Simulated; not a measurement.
## Charge state +3 of H_N in Al3GaN4 (Pm)

Wanted: the geometry of H_N at charge +3 in Al3GaN4 (Pm), and the states that it brings. We take a cell of 96 host atoms with 1 N taken out and 1 H put in.

Method: plane-wave PAW DFT, PBEsol; relaxation and single points of a defect supercell at fixed charge in a uniform background.

### Step 1. Starting point

The cell holds 96 atoms: 36 Al, 12 Ga, 47 N and 1 H. Cell: a = 10.087 Å, b = 9.390 Å, c = 10.836 Å, α = 90.0°, β = 90.0°, γ = 90.0°. It derives from Al3GaN4 (space group Pm). Nearest the centre at fractional (0.561, 0.500, 0.584): H78 at 0.00 Å, Al66 at 1.90 Å, Al91 at 1.90 Å, Al75 at 1.90 Å, Al73 at 1.91 Å, N23 at 3.07 Å, N48 at 3.09 Å, N32 at 3.09 Å. The cell carries charge +3.

Screening for the image-charge correction: ε∞ = (4.99, 4.79, 4.80), ε0 = (9.98, 8.63, 8.67), from a response run on this crystal (DFPT, PBEsol) at that run's own cell.

The cell's shortest repeat is 9.4 Å.

Spin is on, and the cell's moment is fixed at 1 μB.

### Step 2. Relaxing the atoms, PBEsol

Random displacements of about 0.05 Å break the site symmetry at the start, so that the relaxation can reach a distorted minimum if there is one. Forces are taken at one point at (¼, ¼, ¼). The cell holds 3 electrons fewer than the neutral one, with a uniform background that keeps it neutral on the whole. The electron count is odd, so at least one spin is unpaired; this run locks the moment at 1 μB.

qp3_M1.relax/input.yaml

```yaml
crystal:
  lattice:
    - [10.08692036, 0.0, 0.00025278]
    - [0.0, 9.39015678, 0.0]
    - [-0.00644816, 0.0, 10.83601904]
  atoms:
    - { symbol: Al, position: [0.25011429, 0.16666667, 0.08366547] }
    - { symbol: Al, position: [0.00045975, 0.16666667, 0.41740262] }
    - { symbol: Al, position: [0.00054363, 0.0, 0.16584607] }
    - { symbol: Ga, position: [0.24970976, 0.0, 0.33310101] }
    - { symbol: "N", position: [0.05558729, 0.0, 0.33316331] }
    - { symbol: "N", position: [0.06122767, 0.16666667, 0.08357752] }
    - { symbol: "N", position: [0.31256195, 0.16666667, 0.42009678] }
    - { symbol: "N", position: [0.31159516, 0.0, 0.16314772] }
    - { symbol: Al, position: [0.25011429, 0.16666667, 0.58366547] }
    - { symbol: Al, position: [0.00045975, 0.16666667, 0.91740262] }
    - { symbol: Al, position: [0.00054363, 0.0, 0.66584607] }
    - { symbol: Ga, position: [0.24970976, 0.0, 0.83310101] }
    - { symbol: "N", position: [0.05558729, 0.0, 0.83316331] }
    - { symbol: "N", position: [0.06122767, 0.16666667, 0.58357752] }
    - { symbol: "N", position: [0.31256195, 0.16666667, 0.92009678] }
    - { symbol: "N", position: [0.31159516, 0.0, 0.66314772] }
    - { symbol: Al, position: [0.25011429, 0.5, 0.08366547] }
    - { symbol: Al, position: [0.00045975, 0.5, 0.41740262] }
    - { symbol: Al, position: [0.00054363, 0.33333333, 0.16584607] }
    - { symbol: Ga, position: [0.24970976, 0.33333333, 0.33310101] }
    - { symbol: "N", position: [0.05558729, 0.33333333, 0.33316331] }
    - { symbol: "N", position: [0.06122767, 0.5, 0.08357752] }
    - { symbol: "N", position: [0.31256195, 0.5, 0.42009678] }
    - { symbol: "N", position: [0.31159516, 0.33333333, 0.16314772] }
    - { symbol: Al, position: [0.25011429, 0.5, 0.58366547] }
    - { symbol: Al, position: [0.00045975, 0.5, 0.91740262] }
    - { symbol: Al, position: [0.00054363, 0.33333333, 0.66584607] }
    - { symbol: Ga, position: [0.24970976, 0.33333333, 0.83310101] }
    - { symbol: "N", position: [0.05558729, 0.33333333, 0.83316331] }
    - { symbol: "N", position: [0.06122767, 0.5, 0.58357752] }
    - { symbol: "N", position: [0.31256195, 0.5, 0.92009678] }
    - { symbol: "N", position: [0.31159516, 0.33333333, 0.66314772] }
    - { symbol: Al, position: [0.25011429, 0.83333333, 0.08366547] }
    - { symbol: Al, position: [0.00045975, 0.83333333, 0.41740262] }
    - { symbol: Al, position: [0.00054363, 0.66666667, 0.16584607] }
    - { symbol: Ga, position: [0.24970976, 0.66666667, 0.33310101] }
    - { symbol: "N", position: [0.05558729, 0.66666667, 0.33316331] }
    - { symbol: "N", position: [0.06122767, 0.83333333, 0.08357752] }
    - { symbol: "N", position: [0.31256195, 0.83333333, 0.42009678] }
    - { symbol: "N", position: [0.31159516, 0.66666667, 0.16314772] }
    - { symbol: Al, position: [0.25011429, 0.83333333, 0.58366547] }
    - { symbol: Al, position: [0.00045975, 0.83333333, 0.91740262] }
    - { symbol: Al, position: [0.00054363, 0.66666667, 0.66584607] }
    - { symbol: Ga, position: [0.24970976, 0.66666667, 0.83310101] }
    - { symbol: "N", position: [0.05558729, 0.66666667, 0.83316331] }
    - { symbol: "N", position: [0.06122767, 0.83333333, 0.58357752] }
    - { symbol: "N", position: [0.31256195, 0.83333333, 0.92009678] }
    - { symbol: "N", position: [0.31159516, 0.66666667, 0.66314772] }
    - { symbol: Al, position: [0.75011429, 0.16666667, 0.08366547] }
    - { symbol: Al, position: [0.50045975, 0.16666667, 0.41740262] }
    - { symbol: Al, position: [0.50054363, 0.0, 0.16584607] }
    - { symbol: Ga, position: [0.74970976, 0.0, 0.33310101] }
    - { symbol: "N", position: [0.55558729, 0.0, 0.33316331] }
    - { symbol: "N", position: [0.56122767, 0.16666667, 0.08357752] }
    - { symbol: "N", position: [0.81256195, 0.16666667, 0.42009678] }
    - { symbol: "N", position: [0.81159516, 0.0, 0.16314772] }
    - { symbol: Al, position: [0.75011429, 0.16666667, 0.58366547] }
    - { symbol: Al, position: [0.50045975, 0.16666667, 0.91740262] }
    - { symbol: Al, position: [0.50054363, 0.0, 0.66584607] }
    - { symbol: Ga, position: [0.74970976, 0.0, 0.83310101] }
    - { symbol: "N", position: [0.55558729, 0.0, 0.83316331] }
    - { symbol: "N", position: [0.56122767, 0.16666667, 0.58357752] }
    - { symbol: "N", position: [0.81256195, 0.16666667, 0.92009678] }
    - { symbol: "N", position: [0.81159516, 0.0, 0.66314772] }
    - { symbol: Al, position: [0.75011429, 0.5, 0.08366547] }
    - { symbol: Al, position: [0.50045975, 0.5, 0.41740262] }
    - { symbol: Al, position: [0.50054363, 0.33333333, 0.16584607] }
    - { symbol: Ga, position: [0.74970976, 0.33333333, 0.33310101] }
    - { symbol: "N", position: [0.55558729, 0.33333333, 0.33316331] }
    - { symbol: "N", position: [0.56122767, 0.5, 0.08357752] }
    - { symbol: "N", position: [0.81256195, 0.5, 0.42009678] }
    - { symbol: "N", position: [0.81159516, 0.33333333, 0.16314772] }
    - { symbol: Al, position: [0.75011429, 0.5, 0.58366547] }
    - { symbol: Al, position: [0.50045975, 0.5, 0.91740262] }
    - { symbol: Al, position: [0.50054363, 0.33333333, 0.66584607] }
    - { symbol: Ga, position: [0.74970976, 0.33333333, 0.83310101] }
    - { symbol: "N", position: [0.55558729, 0.33333333, 0.83316331] }
    - { symbol: H, position: [0.56122767, 0.5, 0.58357752] }
    - { symbol: "N", position: [0.81256195, 0.5, 0.92009678] }
    - { symbol: "N", position: [0.81159516, 0.33333333, 0.66314772] }
    - { symbol: Al, position: [0.75011429, 0.83333333, 0.08366547] }
    - { symbol: Al, position: [0.50045975, 0.83333333, 0.41740262] }
    - { symbol: Al, position: [0.50054363, 0.66666667, 0.16584607] }
    - { symbol: Ga, position: [0.74970976, 0.66666667, 0.33310101] }
    - { symbol: "N", position: [0.55558729, 0.66666667, 0.33316331] }
    - { symbol: "N", position: [0.56122767, 0.83333333, 0.08357752] }
    - { symbol: "N", position: [0.81256195, 0.83333333, 0.42009678] }
    - { symbol: "N", position: [0.81159516, 0.66666667, 0.16314772] }
    - { symbol: Al, position: [0.75011429, 0.83333333, 0.58366547] }
    - { symbol: Al, position: [0.50045975, 0.83333333, 0.91740262] }
    - { symbol: Al, position: [0.50054363, 0.66666667, 0.66584607] }
    - { symbol: Ga, position: [0.74970976, 0.66666667, 0.83310101] }
    - { symbol: "N", position: [0.55558729, 0.66666667, 0.83316331] }
    - { symbol: "N", position: [0.56122767, 0.83333333, 0.58357752] }
    - { symbol: "N", position: [0.81256195, 0.83333333, 0.92009678] }
    - { symbol: "N", position: [0.81159516, 0.66666667, 0.66314772] }
  host:
    repeats: [2, 3, 2]
    atoms:
      - { symbol: Al, position: [0.50022857, 0.5, 0.16733093] }
      - { symbol: Al, position: [0.00091951, 0.5, 0.83480524] }
      # ... 6 more atoms of the perfect host
total_charge: 3
basis:
  ecutwfc: 420
  xc_grid: 2
hamiltonian:
  xc: pbesol
kpoints:
  mp_grid: { grid: [1, 1, 1], shift: [0.25, 0.25, 0.25] }
magnetization:
  spin_polarized: true
  initial_magnetization: 1
  spin_locking: { lock_magnetization: hard }
scf:
  occupations: { method: fixed }
  max_iter: 80
output:
  forces: true
  charged_corrections:
    epsilon: [4.99, 4.79, 4.8]
    static_epsilon: [9.98, 8.63, 8.67]
    defect_position: [0.561228, 0.5, 0.583578]
relax:
  f_tol: 0.02
  max_steps: 80
  random_displacement: { amplitude: 0.05, seed: 2143 }
checkpoint:
  write: "../qp3_M1.relax.run"
  compress: false
  write_wavefunctions: true
  write_every: 100000
```

Command:

```
dft run input.yaml --threads 8 --pin off --max-ram 14131MiB --backend cpu --events-out ev --progress --plain --runs-dir out
```

Numbers of over 12 decimals in the logs are rounded to 6 here.

What it wrote:

```text
[... repeated set-up lines and file paths are left out, and long positions are rounded to six places ...]
Engine: dft, aarch64-unknown-linux-gnu
Pseudopotentials: kind: paw
Pseudopotential: Al, paw, valence charge 3, recommended cutoff 420 eV (normal), Al.paw
Pseudopotential: Ga, paw, valence charge 13, recommended cutoff 420 eV (normal), Ga.paw
Pseudopotential: N, paw, valence charge 5, recommended cutoff 420 eV (normal), N.paw
Pseudopotential: H, paw, valence charge 1, recommended cutoff 420 eV (normal), H.paw
Functional definition: PBEsol
  exchange = pbesol_x
  correlation = pbesol_c
Crystal: 96 atoms, lattice volume = 1026.364 Å³
Basis set: ecut = 420 eV, 20007 PW (Γ), exchange–correlation on 144×128×150 points (8 copies of the dense FFT grid, shifted against one another)
Bands: 345, of which v1, the nominal top of the filled ones, is band 249 counted from 1 (248 counted from 0)
Symmetry: 1 space group operations
k-points: 1
Non-local potential: Al, projectors of the file, l = 0: 2, l = 1: 2, l = 2: 1
Non-local potential: Ga, projectors of the file, l = 0: 2, l = 1: 2, l = 2: 3, l = 3: 1
Non-local potential: N, projectors of the file, l = 0: 2, l = 1: 2, l = 2: 1
Non-local potential: H, projectors of the file, l = 0: 2, l = 1: 1
PAW form: soft (Blöchl's): semilocal exchange-correlation on the pseudo side does not see the compensation charge
PAW frozen core: Al, regenerated for the run's functional, and the local potential with it (the file was generated under x = pbe(κ = 0.804, μ = 0.219515), c = pbe(β = 0.066725))
PAW frozen core: Ga, regenerated for the run's functional, and the local potential with it (the file was generated under x = pbe(κ = 0.804, μ = 0.219515), c = pbe(β = 0.066725))
PAW frozen core: N, regenerated for the run's functional, and the local potential with it (the file was generated under x = pbe(κ = 0.804, μ = 0.219515), c = pbe(β = 0.066725))
PAW one-centre angular grid: Al, 110 points (default); XC on 64 Gauss nodes
PAW one-centre angular grid: Ga, 590 points (default); XC on 64 Gauss nodes
PAW one-centre angular grid: N, 110 points (default); XC on 64 Gauss nodes
PAW one-centre angular grid: H, 110 points (default); XC on 64 Gauss nodes
Initial density: superposition of atomic densities (chi_scale 0.1, normalization cell, long waves kept (reshape's long-wave potential 0.26 eV rms))
Starting moments: Σ|m| = 1 μB on 96 of 96 sites
Initial wavefunctions: pseudopotential atomic-orbital guess
Functional: x = pbesol(κ = 0.804, μ = 0.123457), c = pbesol(β = 0.046)
SCF iter   1: F=—  HF=-81805.991007 eV  |F-HF|=—  |Δ(HF+E_count)|=         —  Δρ=6.60e-2 (↑6.60e-2 ↓6.57e-2)  dr2=1.96e2  dr2_m=8.63e-2  M=1.000 μB ∫|m|=1.017 μB  β_m=0.30  ethr=3.10e-3  ⟨swp⟩=5.0  Hψ=2076  notcnv=0  defer=186
preconditioner: auto → Resta (q_TF=auto, 2.418 Å⁻¹)  ε∞=3.6  [insulator: Δε(μ)=0.061 eV  Ē_g=15.993 eV  n_scr=252 (ndim 8)  ℏωp=25.8 eV  f_vac=0.000  ε∞_Penn≈3.6]
spin=Collinear: Resta preconditioning applied to the charge; magnetization (m = ρ↑ − ρ↓) channel mixes plain (no charge-response kernel on spin).
SCF iter   2: F=—  HF=-81760.750313 eV  |F-HF|=—  |Δ(HF+E_count)|=    4.52e1  Δρ=3.44e-2 (↑3.44e-2 ↓3.43e-2)  dr2=5.21e1  dr2_m=1.67e-2  M=1.000 μB ∫|m|=1.022 μB  β_m=0.44  ethr=3.10e-3  ⟨swp⟩=3.0  Hψ=1216  notcnv=0  defer=186
SCF iter   3: F=—  HF=-81745.035523 eV  |F-HF|=—  |Δ(HF+E_count)|=    1.57e1  Δρ=1.37e-2 (↑1.30e-2 ↓1.37e-2)  dr2=5.01e0  dr2_m=2.42e-2  M=1.000 μB ∫|m|=1.069 μB  β_m=0.62  ethr=3.10e-3  ⟨swp⟩=4.0  Hψ=1524  notcnv=0  defer=188
SCF iter   4: F=—  HF=-81744.095003 eV  |F-HF|=—  |Δ(HF+E_count)|=   9.41e-1  Δρ=7.95e-3 (↑5.43e-3 ↓7.95e-3)  dr2=2.24e0  dr2_m=3.41e-2  M=1.000 μB ∫|m|=1.108 μB  β_m=0.54  ethr=1.01e-3  ⟨swp⟩=2.0  Hψ=1133  notcnv=0  defer=189
SCF iter   5: F=—  HF=-81743.702666 eV  |F-HF|=—  |Δ(HF+E_count)|=   3.92e-1  Δρ=2.65e-3 (↑1.39e-3 ↓2.65e-3)  dr2=1.76e-1  dr2_m=1.07e-2  M=1.000 μB ∫|m|=1.114 μB  β_m=0.70  ethr=4.50e-4  ⟨swp⟩=2.0  Hψ=895  notcnv=0  defer=187
SCF iter   6: F=—  HF=-81743.713862 eV  |F-HF|=—  |Δ(HF+E_count)|=   1.12e-2  Δρ=1.91e-3 (↑8.87e-4 ↓1.91e-3)  dr2=1.07e-1  dr2_m=5.32e-3  M=1.000 μB ∫|m|=1.117 μB  β_m=0.67  ethr=3.54e-5  ⟨swp⟩=2.0  Hψ=781  notcnv=0  defer=189
SCF iter   7: F=—  HF=-81743.708837 eV  |F-HF|=—  |Δ(HF+E_count)|=   5.02e-3  Δρ=9.16e-4 (↑4.37e-4 ↓9.16e-4)  dr2=2.98e-2  dr2_m=1.03e-3  M=1.000 μB ∫|m|=1.120 μB  β_m=0.62  ethr=2.15e-5  ⟨swp⟩=2.0  Hψ=782  notcnv=0  defer=189
SCF iter   8: F=—  HF=-81743.707169 eV  |F-HF|=—  |Δ(HF+E_count)|=   1.67e-3  Δρ=3.72e-4 (↑1.95e-4 ↓3.72e-4)  dr2=3.58e-3  dr2_m=1.58e-4  M=1.000 μB ∫|m|=1.120 μB  β_m=0.53  ethr=6.00e-6  ⟨swp⟩=2.0  Hψ=599  notcnv=0  defer=189
SCF iter   9: F=—  HF=-81743.706990 eV  |F-HF|=—  |Δ(HF+E_count)|=   1.79e-4  Δρ=1.48e-4 (↑7.23e-5 ↓1.48e-4)  dr2=5.30e-4  dr2_m=3.24e-5  M=1.000 μB ∫|m|=1.121 μB  β_m=0.63  ethr=7.20e-7  ⟨swp⟩=2.0  Hψ=762  notcnv=0  defer=186
SCF iter  10: F=—  HF=-81743.707022 eV  |F-HF|=—  |Δ(HF+E_count)|=   3.15e-5  Δρ=8.44e-5 (↑4.23e-5 ↓8.44e-5)  dr2=1.88e-4  dr2_m=9.97e-6  M=1.000 μB ∫|m|=1.122 μB  β_m=0.57  ethr=1.07e-7  ⟨swp⟩=2.0  Hψ=786  notcnv=0  defer=186
[...]
relax step   6: F+E_penalty+E_count = -81747.55258701 eV  Δ(F+E_penalty+E_count) = -3.429e-3 eV  max|allowed force component| = 6.783e-2 eV/Å  Δτ_max = 0.0225 Å  (6 SCF iters, dr2 threshold 6.75e-6 eV, accepted)
relax step   7: F+E_penalty+E_count = -81747.55350054 eV  Δ(F+E_penalty+E_count) = -9.135e-4 eV  max|allowed force component| = 4.491e-2 eV/Å  Δτ_max = 0.0103 Å  (6 SCF iters, dr2 threshold 1.30e-6 eV, accepted)
relax step   8: F+E_penalty+E_count = -81747.55453616 eV  Δ(F+E_penalty+E_count) = -1.036e-3 eV  max|allowed force component| = 2.731e-2 eV/Å  Δτ_max = 0.0188 Å  (7 SCF iters, dr2 threshold 5.71e-7 eV, accepted)
relax step   9: F+E_penalty+E_count = -81747.54057405 eV  Δ(F+E_penalty+E_count) = +1.396e-2 eV  max|allowed force component| = 1.656e-1 eV/Å  Δτ_max = 0.0528 Å  (9 SCF iters, rejected (line search))
[...]
relax step  10: F+E_penalty+E_count = -81747.55500959 eV  Δ(F+E_penalty+E_count) = -4.734e-4 eV  max|allowed force component| = 1.769e-2 eV/Å  Δτ_max = 0.0264 Å  (8 SCF iters, accepted)
NSCF: frozen V_eff on 1 k-points
the band table was solved once a step of the walk had ended and its energy, with any forces and stress, was formed, with the checks that follow a solve (3249 applications of the Hamiltonian). They found nothing against the state; [...]
SCF converged after 8 iterations
Stability checked in part: among states of this total moment the steps that led to this state did not find it unstable. No probe was made; neither looks for a lower state of another moment (fixed_total_moment; see scf.lower_state_search)
Magnetization: 1.0000 μB (249.0000 up, 248.0000 down)
Absolute magnetization: 1.1277 μB (∫|ρ↑−ρ↓|, with the PAW one-centre terms)
Spin contamination: 0.0004 ħ² per cell (⟨S²⟩ above its minimum at these occupations)
Per-site moments (μB) at R_I (Å): [(0.000607923, 0.777850), (0.000259396, 0.779758), (0.000377796, 0.781649), [... 93 left out ...]
Free energy (F): -81747.555010 eV
Harris-Foulkes:  -81747.555010 eV  (|F-HF|=1.55e-8)
Internal energy: -81747.555010 eV  (E = F + TS)
E sigma→0 (E₀):  -81747.555010 eV
Fermi energy:    7.441629 (↑ 7.421549, ↓ 7.441629) eV
--- Per-component energies (eV) ---
  E_band       = 220.493330
  E_kinetic    = 8508.868981
  E_local      = -38360.822304  (includes V_loc(G=0)·N_el)
  E_nonlocal   = 7661.088802
  E_hartree    = 16922.437456
  E_xc         = -5074.253082
  E_vxc        = -5368.963472  (∫ρ·V_xc dr)
  E_paw        = -45586.237517  (= ΣΔE_a)
  E_vpaw       = -6064.556349  (= ΣTr[D̂ρ^β])
  E_aug_tail   = 0.002368  (compensation charges beyond the density's cutoff)
  E_ewald      = -25831.005097
  E_core_change = 12.365383  (= ΣΔE_core)
  E_smearing   = -0.000000  (= −TS)
  E_closure    = 0.000000  (closes the sum)
  E_deformation_potential = 51.939836  (in the stress; not in F)
  Σ components = -81747.555010   (vs F -81747.555010, Δ=0.00e0)
--- Forces (eV/Å), atoms counted from 1 ---
  atom   1  Al     0.00161342     0.00288234     0.00403044
  atom   2  Al    -0.00120742    -0.00015783    -0.00183250
  [... 20 atoms left out ...]
  atom  23  N     -0.01769073    -0.00176730    -0.00734956
  [... 8 atoms left out ...]
  atom  32  N     -0.00584285    -0.00667309     0.00336911
  [... 15 atoms left out ...]
  atom  48  N     -0.00591102     0.00381840     0.00320389
  [... 17 atoms left out ...]
  atom  66  Al    -0.00393515     0.00129609    -0.00377402
  [... 6 atoms left out ...]
  atom  73  Al     0.01082304    -0.00060998     0.00247046
  [... 1 atom left out ...]
  atom  75  Al    -0.00076806    -0.00701777     0.00902867
  [... 2 atoms left out ...]
  atom  78  H      0.01044732    -0.00050544     0.01250040
  [... 1 atom left out ...]
  atom  80  N     -0.00349089    -0.00292652    -0.00094068
  [... 10 atoms left out ...]
  atom  91  Al    -0.00011702     0.00632133     0.00874833
  [... 4 atoms left out ...]
  atom  96  N     -0.00357334     0.00305036    -0.00085066
  max |Σ_I F_I| component: 1.85e-4 eV/Å
--- Charged-cell corrections in eV (Makov–Payne, q = +3.000 e, ε = [9.980, 8.630, 8.670]) ---
  F (periodic)     = -81747.555010  (uncorrected; the corrections below are reported, never added to it)
  E_corr1          = +1.995180  (monopole, q²α_M/2ε̄L, of the cell on which ε is isotropic)
  F Makov-Payne    = -81745.559829  (F + E_corr1; no measured alignment; for a localised charge, not one spread in a band: unchecked)
  no potential alignment in this run, which stands beside a crystal: run the host's input off dft write-host-input, and read the two finished runs by dft place-levels (neither reads a slab, a wire or a sheet, whose cell leaves a vacuum)
--- Band table (eV) ---
  k-point 0 ↑: bands = ["-7.5688", "-7.2517", "-7.2058", "-7.1328", [... 337 left out ...] "17.3593", "17.3839", "17.4146", "17.4536"]
  k-point 0 ↓: bands = ["-7.5487", "-7.2297", "-7.1844", "-7.1108", [... 337 left out ...] "17.3678", "17.3956", "17.4222", "17.4612"]
--- Relaxed structure (10 steps of the walk, 9 accepted, 0 SCFs on fresh bases) ---
  F+E_penalty+E_count = -81747.55500959 eV   max|allowed force component| = 1.769e-2 eV/Å
  atoms:
    - { symbol: Al, position: [0.250000, 0.166753, 0.083926] }
    - { symbol: Al, position: [0.000172, 0.165804, 0.417870] }
    [... 20 atoms left out ...]
    - { symbol: N, position: [0.310972, 0.499768, 0.421681] }
    [... 8 atoms left out ...]
    - { symbol: N, position: [0.310228, 0.334148, 0.663145] }
    [... 15 atoms left out ...]
    - { symbol: N, position: [0.310177, 0.665307, 0.663113] }
    [... 17 atoms left out ...]
    - { symbol: Al, position: [0.492646, 0.499904, 0.400088] }
    [... 6 atoms left out ...]
    - { symbol: Al, position: [0.786653, 0.499578, 0.584522] }
    [... 1 atom left out ...]
    - { symbol: Al, position: [0.492876, 0.316024, 0.674841] }
    [... 2 atoms left out ...]
    - { symbol: H, position: [0.552433, 0.499649, 0.583923] }
    [... 1 atom left out ...]
    - { symbol: N, position: [0.811389, 0.331064, 0.665162] }
    [... 10 atoms left out ...]
    - { symbol: Al, position: [0.492812, 0.683307, 0.674763] }
    [... 4 atoms left out ...]
    - { symbol: N, position: [0.811250, 0.668066, 0.665096] }
```

Elapsed: 3.9 min, on 8 threads of Arm Neoverse V1, shared host; peak memory 3.8 GiB.

The steps of the relaxation:

```tsv
step	energy less that of the first step (eV)	largest force component (eV/Å)
1	0.0000	3.6275
2	-2.8605	1.1672
3	-3.7809	0.2730
4	-3.8349	0.1760
5	-3.8421	0.1275
6	-3.8456	0.0678
7	-3.8465	0.0449
8	-3.8475	0.0273
9	-3.8336	0.1656
10	-3.8480	0.0177
```

Relaxation step 9 was tried and not accepted.

The atoms that moved most (Å, from the sites as typed, ahead of the random displacement, the mean shift of all atoms taken out):

```tsv
atom	dx	dy	dz	length
Al73	0.369	-0.001	0.004	0.369
Al66	-0.078	0.002	-0.193	0.208
Al75	-0.077	-0.160	0.092	0.200
Al91	-0.077	0.159	0.091	0.199
H78	-0.088	-0.001	-0.002	0.088
N30	-0.059	-0.002	0.002	0.059
Al27	0.025	-0.036	0.021	0.049
Al43	0.025	0.031	0.020	0.044
```

The largest force component ends at 0.0177 eV/Å, within the tolerance of 0.02 eV/Å. The energy fell by 3.85 eV, counted from the randomly displaced start.

Neighbours of H78 at the end:

```tsv
atom	distance (Å)
Al75	2.075
Al91	2.075
Al66	2.081
Al73	2.363
N23	3.003
N32	3.020
N48	3.022
Al25	3.092
N93	3.122
N62	3.122
N77	3.123
N94	3.123
N69	3.128
N85	3.130
```

(Continued in part 2 of 2.)

[Logs are printed without paths, hosts, clocks, repeated set-up lines and the standing remarks that a program may print on its own settings, such as how far it seeks lower states.]

[Hosts, paths, dates, database ids (printed as entryN), source tags and the programs' standing remarks are cut or masked in the printed files.]

[A defect's name tells the site on which it was built; relaxed atoms can leave that site.]

[For some hosts the program warned that the k-mesh of the response run may be too coarse for force constants and the static dielectric constant; such warnings are not shown here.]
